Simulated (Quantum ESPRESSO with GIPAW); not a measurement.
# 19F and 25Mg NMR of SrMgF4, calculated, part 2 of 2

Wanted: NMR shieldings for each site of SrMgF4.

Quantum ESPRESSO with GIPAW; PBEsol.

So far. Step 2 (Self-consistent run): It converged in 12 cycles to an estimated accuracy of 5e-11 Ry, on 14 irreducible k-points.

The database entry behind the starting cell lists a temperature of 473 K, so it need not match the best structure at ambient conditions.

### 3. GIPAW: job nmr (continued)

Level of this step: DFT, PBEsol, plane-wave PAW (pslibrary 1.0.0 recipes), scalar-relativistic, GIPAW shieldings (Quantum ESPRESSO with GIPAW).

The f-sum rule is met to 0.0090 of 84.3 (0.01 %). Converged shieldings require that this miss be small, but a small miss does not prove them.

From the symmetric part of each tensor, with principal values σ11 ≤ σ22 ≤ σ33: σ_iso is their mean, the span is σ33 − σ11 and the skew 3(σ_iso − σ22)/span. (gipaw.x prints an anisotropy in another convention.)

| site | atom no. | atoms in cell | σ_iso (ppm) | span (ppm) | skew |
| --- | --- | --- | --- | --- | --- |
| Sr | 1 | 2 | 3023 | 129 | -0.73 |
| Mg | 3 | 2 | 554.4 | 3.0 | -0.10 |
| F(1) | 5 | 2 | 321.4 | 32.7 | -0.14 |
| F(2) | 7 | 2 | 232.4 | 89.0 | -0.03 |
| F(3) | 9 | 2 | 317.2 | 38.0 | 0.46 |
| F(4) | 11 | 2 | 263.6 | 68.8 | -0.72 |

The macroscopic shape term is switched off. For a spherical sample the valence susceptibility of this run would add about 9 ppm to every site, a rough estimate, since the susceptibility converges slowly and lacks part of the PAW terms. Differences within the crystal don't depend on it, but shieldings of different compounds can't be compared to better than a few ppm without it.

In this run the largest span among the lighter atoms is that of F(2) (site symmetry m), with principal values 187.6, 233.2 and 276.5 ppm.

How the isotropic values are made up (ppm). The core part is that of the free atom's core; bare is the current of the smooth valence states; the last two are what the PAW spheres add to the diamagnetic and the paramagnetic current:

| site | core | bare | reconstruction, dia | reconstruction, para |
| --- | --- | --- | --- | --- |
| Sr | 3439.7 | 111.8 | -26.2 | -501.9 |
| Mg | 412.2 | 94.9 | 168.9 | -121.6 |
| F(1) | 305.8 | 94.9 | 43.4 | -122.7 |
| F(2) | 305.8 | 77.9 | 43.3 | -194.6 |
| F(3) | 305.8 | 94.1 | 43.3 | -126.0 |
| F(4) | 305.8 | 83.7 | 43.2 | -169.2 |

25Mg and 87Sr also have a quadrupolar coupling here. It is not given: on PAW files the efg job of this gipaw.x leaves out the augmentation charge of neighbouring atoms and can miss by tens of per cent.

### 4. Sites, surroundings and shifts

A shielding is counted from the bare nucleus and a shift from a reference compound, with the opposite sign. A fitted line does better than one reference, as its slope takes up part of the functional's error.

To turn shieldings into shifts, lines fitted to measured solids are used. 19F: δ = (90.6 − σ) / 1.258, zero at CFCl3, fitted to 14 measured values, from BaF2, BaLiF3, CdF2, InF3, K3YF6, KF, LiF, MgF2 and NaF and others, with a scatter of 7.1 ppm r.m.s. (CaF2 and ScF3 fall off this line, as semilocal functionals put their cations' empty d or f shells too low, and are left out), on σ without the shape term. Kinds of site that fitted badly were split off after the misses were seen, so the scatter is that of the points kept.

Covalently bonded atoms count as neighbours within 1.18 times the sum of their radii. Otherwise a cation's neighbours lie within 1.2 times its shortest bond (1.3 for large cations, each anion's radius taken off where they differ), and an anion's are the cations that count it.

| site | atom no. | atoms in cell | surroundings | bonds (Å) | δ_iso (ppm) |
| --- | --- | --- | --- | --- | --- |
| Sr | 1 | 2 | SrF9 | 2.44 to 2.91 | - |
| Mg | 3 | 2 | MgF6 | 1.95 to 2.03 | - |
| F(1) | 5 | 2 | bound to Mg2Sr | 1.97 to 2.59 | -183.5 |
| F(2) | 7 | 2 | bound to MgSr3 | 2.02 to 2.50 | -112.8 |
| F(3) | 9 | 2 | bound to Mg2Sr2 | 1.95 to 2.74 | -180.2 |
| F(4) | 11 | 2 | bound to MgSr3 | 1.96 to 2.91 | -137.6 |

By surroundings the F shifts are 3-coordinate: -183.5; 4-coordinate: -180.2 to -112.8 ppm.

Simulated spectrum: 19F MAS at 40 kHz, 9.4 T (376.7 MHz), lines broadened by 2 ppm; rigid lattice, with dipolar and J couplings left out. Lines over 1.5 % of the strongest (ppm: area): -112.8: 0.98, -137.6: 0.99, -180.2: 1.00, -183.5: 1.00.

At this broadening the 4 isotropic lines are resolved; in a real sample the residual dipolar coupling among these abundant spins may hide that.

### 5. What the settings change

Each row names what was changed: the structure as given shows what the relaxation did.

Changes of σ_iso (ppm) against the run above (PBEsol, cutoffs 65 and 390 Ry, mesh 4×4×3, 1.7 h). Times are CPU times of pw.x and gipaw.x together, on 4 MPI ranks of Arm Neoverse V2, shared host; on a shared host they are rough.

| run | CPU time | f-sum miss | Sr | Mg | F(1) | F(2) | F(3) | F(4) |
| --- | --- | --- | --- | --- | --- | --- | --- | --- |
| structure as given | 1.7 h | 0.0089 | +14.2 | -2.8 | +3.8 | +4.6 | +0.7 | -3.9 |

### 6. Outcome

| Quantity | Value |
| --- | --- |
| 19F shift | -112.8, -137.6, -180.2, -183.5 ppm |
| 25Mg shielding without shape term | 554.4 ppm |
| 87Sr shielding without shape term | 3023 ppm |

In words: 19F has 4 sites, in the ratio 1:1:1:1: F(2) (bound to MgSr3) at a shift of -112.8, F(4) (bound to MgSr3) at a shift of -137.6, F(3) (bound to Mg2Sr2) at a shift of -180.2 and F(1) (bound to Mg2Sr) at a shift of -183.5 ppm. The closest two lie 3.3 ppm apart, less than the scatter of the reference line; errors within one crystal cancel in part, but their order is not certain. A finer mesh and a higher cutoff were not carried through on these files. The scalar-relativistic files are used with non-relativistic response operators, which weighs most on the heavy atoms' own shieldings. This build of gipaw.x prints that it is not audited and that its numbers are no references by themselves. It also reports spline_ps as false although the input sets it; why was not traced.

[Hosts, paths, dates, database ids (printed as entryN), source tags and the programs' standing remarks are cut or masked in the printed files.]

[Where no reference line passes its bar on scatter, no shift is given, so a measured shift of this compound may stand uncompared.]

[This study's Quantum ESPRESSO runs used a patched development version (8.0dev).]
